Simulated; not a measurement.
# fcc Au(111) / fcc Cu(111) interface: specific resistance, part 2 of 3

How much resistance does one fcc Au(111) / fcc Cu(111) interface add to a current across the layers? Experiment: current-perpendicular-to-plane resistances of sputtered multilayers at 4.2 K give 2AR = 0.3 ± 0.01 fΩ m² (J. Bass, CPP magnetoresistance of magnetic multilayers: a critical review, arXiv:1511.07387 (2015), Table 10). Those interfaces are textured, rough and intermixed over some layers.

unnamed code; plane-wave DFT, PBE, PAW files; ballistic transport by layer matching (Landauer), zero bias (the session's first sound run).

So far, transmission per spin nearest the Fermi level: step 2 (transmission: PBE) 0.616.

### 4. Transmission: PBE, coarse mesh, least span asked of the mesh across the current 40 Å

The same cell on a mesh a third as fine shows what a quick run would give. To save time only the energies from -0.06 to 0.06 eV are solved. The mesh is 18×18 and the cutoff, the files' own for this level, 420 eV.

This step: plane-wave DFT, PBE, PAW files; ballistic transport by layer matching (Landauer), zero bias.

Input file input.yaml:

```yaml
crystal:
  lattice:
    - [2.71996048, 0.0, 0.0]
    - [-1.35998024, 2.355554873, 0.0]
    - [0.0, 0.0, 40.4100037908]
  atoms:
    - { symbol: Au, position: [0.0, 0.0, 0.0247463476] }
    - { symbol: Au, position: [0.3333333333, 0.6666666667, 0.0902426575] }
    - { symbol: Au, position: [0.6666666667, 0.3333333333, 0.1557389674] }
    - { symbol: Au, position: [0.0, 0.0, 0.2212352774] }
    - { symbol: Au, position: [0.3333333333, 0.6666666667, 0.2867315873] }
    - { symbol: Au, position: [0.6666666667, 0.3333333333, 0.3522278972] }
    - { symbol: Au, position: [0.0, 0.0, 0.4177242072] }
    - { symbol: Au, position: [0.3333333333, 0.6666666667, 0.4832205171] }
    - { symbol: Au, position: [0.6666666667, 0.3333333333, 0.548716827] }
    - { symbol: Cu, position: [0.0, 0.0, 0.6042723826] }
    - { symbol: Cu, position: [0.3333333333, 0.6666666667, 0.6498871838] }
    - { symbol: Cu, position: [0.6666666667, 0.3333333333, 0.6955019849] }
    - { symbol: Cu, position: [0.0, 0.0, 0.7411167861] }
    - { symbol: Cu, position: [0.3333333333, 0.6666666667, 0.7867315873] }
    - { symbol: Cu, position: [0.6666666667, 0.3333333333, 0.8323463885] }
    - { symbol: Cu, position: [0.0, 0.0, 0.8779611897] }
    - { symbol: Cu, position: [0.3333333333, 0.6666666667, 0.9235759909] }
    - { symbol: Cu, position: [0.6666666667, 0.3333333333, 0.969190792] }
kpoints:
  mp_grid: { grid: [16, 16, 1] }
hamiltonian:
  xc: pbe
scf:
  occupations: { method: fermi_dirac, width: 0.1 }
output:
  transmission:
    leads: [[3, 4], [12, 13]]
    kmesh: [18, 18]
    e_range: [-0.06, 0.06]
    de: 0.04
  write_potential: true
  write_density: true
  volumetric_format: npy
```

Launch:

```console
$ dft run input.yaml --threads 4 --pin off --max-ram 15360MiB --backend cpu --events-out ev --progress --plain --runs-dir out
```

Numbers of over 12 decimals in the logs are rounded to 6 here.

What it wrote:

```text
[...]
Crystal: 18 atoms, lattice volume = 258.908 Å³
Basis set: ecut = 420 eV, 5109 PW (Γ)
Bands: 206, of which v1, the nominal top of the filled ones, is band 171 counted from 1 (170 counted from 0)
Symmetry: 12 space group operations
[...]
k-points: 30 of 256
[...]
SCF iter   1: F=—  HF=-177968.451252 eV  |F-HF|=—  |Δ(HF+E_count)|=         —  Δρ=4.01e-3  dr2=1.55e0  ethr=1.77e-3  ⟨swp⟩=5.0  Hψ=19523  notcnv=0  defer=417
[...]
SCF iter  12: F=-177968.441178 eV  HF=-177968.441178 eV  |F-HF|=1.05e-7  |Δ(HF+E_count)|=   1.04e-8  Δρ=3.53e-6  dr2=9.90e-8  ethr=2.92e-11  ⟨swp⟩=9.3  Hψ=22946  notcnv=0
SCF 1 converged in 12 iterations: F = -177968.441178 eV  dr2 = 9.90e-8
[...]
transmission: 113 of 1110 steps passed
transmission: 225 of 1110 steps passed
[...]
transmission: 1110 of 1110 steps passed
SCF converged after 12 iterations
Free energy (F): -177968.441178 eV
[...]
Internal energy: -177968.278753 eV  (E = F + TS)
E sigma→0 (E₀):  -177968.359966 eV
Entropy (-TS):   -0.162426 eV (-9.024 meV/atom)
Fermi energy:    19.164210 eV
[...]
--- Band table (eV; the first three rows and the last of 30) ---
  k-point 0: bands = [... 167 lower, 17.0948, 17.0948, 17.1701, 17.1701, 17.4245, 17.4245, 17.4408, 17.6180, ... 31 higher]
  k-point 1: bands = [... 167 lower, 17.1047, 17.1801, 17.2056, 17.3512, 17.4302, 17.5095, 17.5522, 17.6227, ... 31 higher]
  k-point 2: bands = [... 167 lower, 17.1451, 17.2057, 17.3066, 17.3821, 17.4456, 17.6359, 17.7209, 17.7543, ... 31 higher]
  k-point 29: bands = [... 167 lower, 21.6991, 21.8241, 22.0595, 22.2543, 22.4005, 22.4031, 22.5746, 22.7825, ... 31 higher]
--- Transmission ---
  basis      : 55 plane waves across, 30 finite elements along
  points     : 37, standing for a mesh of 18 x 18
[...]
channels       : 6.574074e-1 a spin
    conductance    : none, the energies end too early or step too widely for 300 K: set another output.transmission.e_range or a lower de, or, where they end at an eighth of basis.ecutwfc, a higher one
    slowest decay  : 0.0312 /Å at (0.1111, 0.0000)
[...]
channels       : 9.382716e-1 a spin
[...]
slowest decay  : 0.5878 /Å at (0.3333, 0.2778)
  junction   : crystal 0 to crystal 1, 12.21 to 30.17 Å
    transmission   : 6.075037e-1 a spin
[...]
```

Elapsed: 40 s, on 4 threads of Arm Neoverse V1, shared host; peak memory 1.9 GiB; 2.6 min of CPU time.

The run finished; it serves as a test, and its numbers are not taken as the result.

### 5. Resistance: PBE, coarse mesh

This step: plane-wave DFT, PBE, PAW files; ballistic transport by layer matching (Landauer), zero bias; specific resistance of one interface, 1/T less the mean of the leads' 1/N.

Numbers from this step:

| Quantity | Value |
| --- | --- |
| area resistance | 0.2856 fΩ m² |
| T over the leads' mean channel count | 0.7642 |
| twice the interface resistance (2AR, or 2AR* for magnets) | 0.5713 fΩ m² |

Twice the interface resistance is 0.571 fΩ m² here, against 0.527 in the first run; 76.4 % of the two leads' mean channel count pass, 78.3 % before.

### 6. Transmission: LDA

The functional changes to LDA at the same atoms, which shifts d bands against the Fermi level. To save time only the energies from -0.06 to 0.06 eV are solved. The mesh is 52×52 and the cutoff, the files' own for this level, 420 eV.

This step: plane-wave DFT, LDA, PAW files; ballistic transport by layer matching (Landauer), zero bias.

Changes to input.yaml since step 4:

```diff
@@ -27,3 +27,3 @@
 hamiltonian:
-  xc: pbe
+  xc: lda
 scf:
@@ -33,3 +33,3 @@
     leads: [[3, 4], [12, 13]]
-    kmesh: [18, 18]
+    kmesh: [52, 52]
     e_range: [-0.06, 0.06]
```

What it wrote:

```text
[...]
Crystal: 18 atoms, lattice volume = 258.908 Å³
Basis set: ecut = 420 eV, 5109 PW (Γ)
Bands: 206, of which v1, the nominal top of the filled ones, is band 171 counted from 1 (170 counted from 0)
Symmetry: 12 space group operations
[...]
k-points: 30 of 256
[...]
SCF iter   1: F=—  HF=-174784.394306 eV  |F-HF|=—  |Δ(HF+E_count)|=         —  Δρ=1.58e-2  dr2=1.46e0  ethr=1.77e-3  ⟨swp⟩=5.0  Hψ=19590  notcnv=0  defer=415
[...]
SCF iter  14: F=-174784.288899 eV  HF=-174784.288899 eV  |F-HF|=6.33e-8  |Δ(HF+E_count)|=   2.50e-9  Δρ=2.46e-6  dr2=5.80e-8  ethr=2.92e-11  ⟨swp⟩=8.8  Hψ=22252  notcnv=0
SCF 1 converged in 14 iterations: F = -174784.288899 eV  dr2 = 5.80e-8
[...]
transmission: 757 of 7560 steps passed
transmission: 1515 of 7560 steps passed
[...]
transmission: 7560 of 7560 steps passed
SCF converged after 14 iterations
Free energy (F): -174784.288899 eV
[...]
Internal energy: -174784.125694 eV  (E = F + TS)
E sigma→0 (E₀):  -174784.207296 eV
Entropy (-TS):   -0.163205 eV (-9.067 meV/atom)
Fermi energy:    18.731684 eV
[...]
--- Band table (eV; the first three rows and the last of 30) ---
  k-point 0: bands = [... 167 lower, 16.6601, 16.6601, 16.7254, 16.7254, 16.9763, 16.9763, 17.0024, 17.1685, ... 31 higher]
  k-point 1: bands = [... 167 lower, 16.6637, 16.7359, 16.7809, 16.9142, 16.9820, 17.0625, 17.1312, 17.1733, ... 31 higher]
  k-point 2: bands = [... 167 lower, 16.7028, 16.7604, 16.8818, 16.9601, 16.9975, 17.1866, 17.2978, 17.3042, ... 31 higher]
  k-point 29: bands = [... 167 lower, 21.2614, 21.3863, 21.6209, 21.7920, 21.9466, 21.9541, 22.1164, 22.3114, ... 31 higher]
--- Transmission ---
  basis      : 55 plane waves across, 30 finite elements along
  points     : 252, standing for a mesh of 52 x 52
[...]
channels       : 6.512574e-1 a spin
[...]
slowest decay  : 0.0249 /Å at (0.4423, 0.0577)
[...]
channels       : 9.112426e-1 a spin
[...]
slowest decay  : 0.0767 /Å at (0.4231, 0.1538)
  junction   : crystal 0 to crystal 1, 12.21 to 30.17 Å
    transmission   : 6.084943e-1 a spin
[...]
```

Elapsed: 69 s, on 4 threads; peak memory 1.9 GiB; 4.5 min of CPU time.

This step gave:

```
free energy                        : -174784.2889 eV
energy at zero smearing            : -174784.2073 eV
Fermi energy                       : 18.73 eV
step of the upper lead's potential : 7.6 meV
```

Per spin. The transmission, zone mean by energy, zero at the Fermi level:

```
energy (eV)  transmission, zone mean
    -0.0600                    0.604
    -0.0200                    0.608
     0.0200                    0.617
     0.0600                    0.614
```

Over the solved energies the transmission per spin lies between 0.604 and 0.617, out of 0.652 channels of the lead on average (up to 0.660).

### 7. Resistance: LDA

This step: plane-wave DFT, LDA, PAW files; ballistic transport by layer matching (Landauer), zero bias; specific resistance of one interface, 1/T less the mean of the leads' 1/N.

Numbers from this step:

- area resistance: 0.2671 fΩ m²
- T over the leads' mean channel count: 0.7806
- twice the interface resistance (2AR, or 2AR* for magnets): 0.5342 fΩ m²

Twice the interface resistance is 0.534 fΩ m² here, against 0.527 in the first run; 78.1 % of the two leads' mean channel count pass, 78.3 % before.

### 8. Transmission: r2SCAN, cutoff 500 eV

The same with r2SCAN, the dearer rung. To save time only the energies from -0.06 to 0.06 eV are solved. The mesh is 52×52 and the cutoff, the files' own for this level, 500 eV.

This step: plane-wave DFT, r2SCAN, PAW files; ballistic transport by layer matching (Landauer), zero bias.

Changes to input.yaml since step 6:

```diff
@@ -27,3 +27,3 @@
 hamiltonian:
-  xc: lda
+  xc: r2scan
 scf:
```

Total energies of two functionals don't compare. The cutoff isn't typed and follows the default for these files.

What it wrote:

```text
[...]
Crystal: 18 atoms, lattice volume = 258.908 Å³
Basis set: ecut = 500 eV, 6447 PW (Γ), exchange–correlation on 80×80×1200 points (64 copies of the dense FFT grid, shifted against one another)
Bands: 206, of which v1, the nominal top of the filled ones, is band 171 counted from 1 (170 counted from 0)
Symmetry: 12 space group operations
[...]
k-points: 30 of 256
[...]
SCF iter   1: F=—  HF=-178151.196323 eV  |F-HF|=—  |Δ(HF+E_count)|=         —  Δρ=3.06e-2  dr2=5.67e0  dr2_τ=5.16e-2  ethr=1.77e-3  ⟨swp⟩=5.0  Hψ=19367  notcnv=0  defer=432
[...]
SCF iter  19: F=-178150.932836 eV  HF=-178150.932836 eV  |F-HF|=7.36e-8  |Δ(HF+E_count)|=  2.33e-10  Δρ=3.30e-6  dr2=8.03e-8  dr2_τ=3.36e-10  ethr=2.92e-11  ⟨swp⟩=8.6  Hψ=23818  notcnv=0
SCF 1 converged in 19 iterations: F = -178150.932836 eV  dr2 = 8.03e-8
[...]
transmission: 814 of 8064 steps passed
transmission: 1614 of 8064 steps passed
[...]
transmission: 8064 of 8064 steps passed
SCF converged after 19 iterations
Free energy (F): -178150.932836 eV
[...]
Internal energy: -178150.778122 eV  (E = F + TS)
E sigma→0 (E₀):  -178150.855479 eV
Entropy (-TS):   -0.154714 eV (-8.595 meV/atom)
Fermi energy:    19.002263 eV
[...]
--- Band table (eV; the first three rows and the last of 30) ---
  k-point 0: bands = [... 167 lower, 16.8085, 16.8085, 16.8975, 16.8975, 17.1630, 17.1630, 17.3315, 17.3641, ... 31 higher]
  k-point 1: bands = [... 167 lower, 16.8188, 16.9071, 16.9164, 17.0924, 17.1687, 17.2615, 17.3085, 17.3688, ... 31 higher]
  k-point 2: bands = [... 167 lower, 16.8591, 16.9325, 17.0119, 17.1052, 17.1840, 17.3821, 17.4478, 17.5063, ... 31 higher]
  k-point 29: bands = [... 167 lower, 21.6688, 21.7967, 22.0460, 22.2582, 22.3999, 22.4122, 22.5914, 22.8121, ... 31 higher]
--- Transmission ---
  basis      : 61 plane waves across, 32 finite elements along
  points     : 252, standing for a mesh of 52 x 52
[...]
channels       : 6.556953e-1 a spin
[...]
slowest decay  : 0.0284 /Å at (0.0962, 0.0192)
[...]
channels       : 9.134615e-1 a spin
[...]
slowest decay  : 0.2600 /Å at (0.4038, 0.1731)
  junction   : crystal 0 to crystal 1, 12.21 to 30.17 Å
    transmission   : 6.090961e-1 a spin
[...]
```

Run time: 2.2 min. Hardware: 4 threads; peak memory 2.7 GiB; 8.4 min of CPU time.

Numbers from this step:

| Quantity | Value |
| --- | --- |
| free energy | -178150.9328 eV |
| energy at zero smearing | -178150.8555 eV |
| Fermi energy | 19.00 eV |
| step of the lead's potential | 3.3 meV |
| step of the upper lead's potential | 8.2 meV |

Per spin. Transmission, zone mean against energy, zero at the Fermi level:

```
energy (eV)  transmission, zone mean
    -0.0600                    0.606
    -0.0200                    0.609
     0.0200                    0.610
     0.0600                    0.610
```

Over the solved energies the transmission per spin lies between 0.606 and 0.610, out of 0.657 channels of the lead on average (up to 0.665).

### 9. Resistance: r2SCAN

This step: plane-wave DFT, r2SCAN, PAW files; ballistic transport by layer matching (Landauer), zero bias; specific resistance of one interface, 1/T less the mean of the leads' 1/N.

This step gave:

* area resistance: 0.2763 fΩ m²
* T over the leads' mean channel count: 0.7755
* twice the interface resistance (2AR, or 2AR* for magnets): 0.5525 fΩ m²

Twice the interface resistance is 0.553 fΩ m² here, against 0.527 in the first run; 77.5 % of the two leads' mean channel count pass, 78.3 % before.

### 10. Transmission: PBE on the lower metal's lattice, k-mesh 15×15×1, in plane spacing 2.8838 Å

The common lattice is now the lower metal's own, which puts all the misfit on the upper one. To save time only the energies from -0.06 to 0.06 eV are solved. The mesh is 50×50 and the cutoff, the files' own for this level, 420 eV.

This step: plane-wave DFT, PBE, PAW files; ballistic transport by layer matching (Landauer), zero bias.

The cell differs from the one that the last finished run ended in (a 2.720 → 2.884 Å, b 2.720 → 2.884 Å, c 40.410 → 35.950 Å).

Input file input.yaml:

```yaml
crystal:
  lattice:
    - [2.8837582304, 0.0, 0.0]
    - [-1.4418791152, 2.4974078859, 0.0]
    - [0.0, 0.0, 35.9497922541]
  atoms:
    - { symbol: Au, position: [0.0, 0.0, 0.0278165724] }
    - { symbol: Au, position: [0.3333333333, 0.6666666667, 0.0933128824] }
    - { symbol: Au, position: [0.6666666667, 0.3333333333, 0.1588091923] }
    - { symbol: Au, position: [0.0, 0.0, 0.2243055022] }
    - { symbol: Au, position: [0.3333333333, 0.6666666667, 0.2898018121] }
    - { symbol: Au, position: [0.6666666667, 0.3333333333, 0.3552981221] }
    - { symbol: Au, position: [0.0, 0.0, 0.420794432] }
    - { symbol: Au, position: [0.3333333333, 0.6666666667, 0.4862907419] }
    - { symbol: Au, position: [0.6666666667, 0.3333333333, 0.5517870519] }
    - { symbol: Cu, position: [0.0, 0.0, 0.6073426074] }
    - { symbol: Cu, position: [0.3333333333, 0.6666666667, 0.6529574086] }
    - { symbol: Cu, position: [0.6666666667, 0.3333333333, 0.6985722098] }
    - { symbol: Cu, position: [0.0, 0.0, 0.744187011] }
    - { symbol: Cu, position: [0.3333333333, 0.6666666667, 0.7898018121] }
    - { symbol: Cu, position: [0.6666666667, 0.3333333333, 0.8354166133] }
    - { symbol: Cu, position: [0.0, 0.0, 0.8810314145] }
    - { symbol: Cu, position: [0.3333333333, 0.6666666667, 0.9266462157] }
    - { symbol: Cu, position: [0.6666666667, 0.3333333333, 0.9722610169] }
kpoints:
  mp_grid: { grid: [15, 15, 1] }
hamiltonian:
  xc: pbe
scf:
  occupations: { method: fermi_dirac, width: 0.1 }
output:
  transmission:
    leads: [[3, 4], [12, 13]]
    kmesh: [50, 50]
    e_range: [-0.06, 0.06]
    de: 0.04
  write_potential: true
  write_density: true
  volumetric_format: npy
```

What it wrote:

```text
[...]
Crystal: 18 atoms, lattice volume = 258.908 Å³
Basis set: ecut = 420 eV, 5065 PW (Γ)
Bands: 206, of which v1, the nominal top of the filled ones, is band 171 counted from 1 (170 counted from 0)
Symmetry: 12 space group operations
[...]
k-points: 27 of 225
[...]
SCF iter   1: F=—  HF=-177967.504716 eV  |F-HF|=—  |Δ(HF+E_count)|=         —  Δρ=4.19e-3  dr2=2.58e0  ethr=1.77e-3  ⟨swp⟩=5.0  Hψ=17262  notcnv=0  defer=380
[...]
SCF iter  12: F=-177967.484646 eV  HF=-177967.484646 eV  |F-HF|=7.12e-8  |Δ(HF+E_count)|=   2.29e-8  Δρ=3.12e-6  dr2=6.94e-8  ethr=2.92e-11  ⟨swp⟩=9.0  Hψ=22468  notcnv=0
SCF 1 converged in 12 iterations: F = -177967.484646 eV  dr2 = 6.94e-8
[...]
transmission: 658 of 6552 steps passed
transmission: 1314 of 6552 steps passed
[...]
transmission: 6552 of 6552 steps passed
SCF converged after 12 iterations
Free energy (F): -177967.484646 eV
[...]
Internal energy: -177967.319344 eV  (E = F + TS)
E sigma→0 (E₀):  -177967.401995 eV
Entropy (-TS):   -0.165302 eV (-9.183 meV/atom)
Fermi energy:    19.160160 eV
[...]
--- Band table (eV; the first three rows and the last of 27) ---
  k-point 0: bands = [... 167 lower, 17.3868, 17.3868, 17.5795, 17.5855, 17.5855, 17.6809, 17.8823, 17.8823, ... 31 higher]
  k-point 1: bands = [... 167 lower, 17.3821, 17.3896, 17.4475, 17.5898, 17.7189, 17.8853, 17.9555, 18.0871, ... 31 higher]
  k-point 2: bands = [... 167 lower, 17.3956, 17.4779, 17.6027, 17.6313, 17.7541, 17.8935, 18.0932, 18.1694, ... 31 higher]
  k-point 26: bands = [... 167 lower, 20.6322, 20.8764, 20.8764, 21.2842, 21.4342, 21.6653, 21.6653, 21.7705, ... 31 higher]
--- Transmission ---
  basis      : 61 plane waves across, 28 finite elements along
  points     : 234, standing for a mesh of 50 x 50
[...]
channels       : 8.100000e-1 a spin
[...]
slowest decay  : 0.0288 /Å at (0.0800, 0.0000)
[...]
channels       : 9.736000e-1 a spin
[...]
slowest decay  : 0.1623 /Å at (0.3200, 0.3000)
  junction   : crystal 0 to crystal 1, 10.90 to 26.88 Å
    transmission   : 7.837057e-1 a spin
[...]
```

It took 72 s on 4 threads; peak memory 1.8 GiB; 4.6 min of CPU time.

Numbers from this step:

```yaml
free_energy: -177967.4846 eV
energy_at_zero_smearing: -177967.4020 eV
fermi_energy: 19.16 eV
cell_area: 7.202 Å²
step_of_the_lead_s_potential: 1.6 meV
step_of_the_upper_lead_s_potential: 10.6 meV
```

Per spin. Transmission, zone mean against energy, zero at the Fermi level:

```
energy (eV)  transmission, zone mean
    -0.0600                    0.766
    -0.0200                    0.784
     0.0200                    0.788
     0.0600                    0.791
```

Over the solved energies the transmission per spin lies between 0.766 and 0.791, out of 0.805 channels of the lead on average (up to 0.815).

### 11. Resistance: PBE on the lower metal's lattice

This step: plane-wave DFT, PBE, PAW files; ballistic transport by layer matching (Landauer), zero bias; specific resistance of one interface, 1/T less the mean of the leads' 1/N.

This step gave:

- area resistance: 0.1336 fΩ m²
- T over the leads' mean channel count: 0.8796
- twice the interface resistance (2AR, or 2AR* for magnets): 0.2671 fΩ m²

Twice the interface resistance is 0.267 fΩ m² here, against 0.527 in the first run; 88.0 % of the two leads' mean channel count pass, 78.3 % before.

(Continued in part 3 of 3.)

[Logs are printed without paths, hosts, clocks, repeated set-up lines and the standing remarks that a program may print on its own settings, such as how far it seeks lower states.]

[Hosts, paths, dates, database ids (printed as entryN), source tags and the programs' standing remarks are cut or masked in the printed files.]
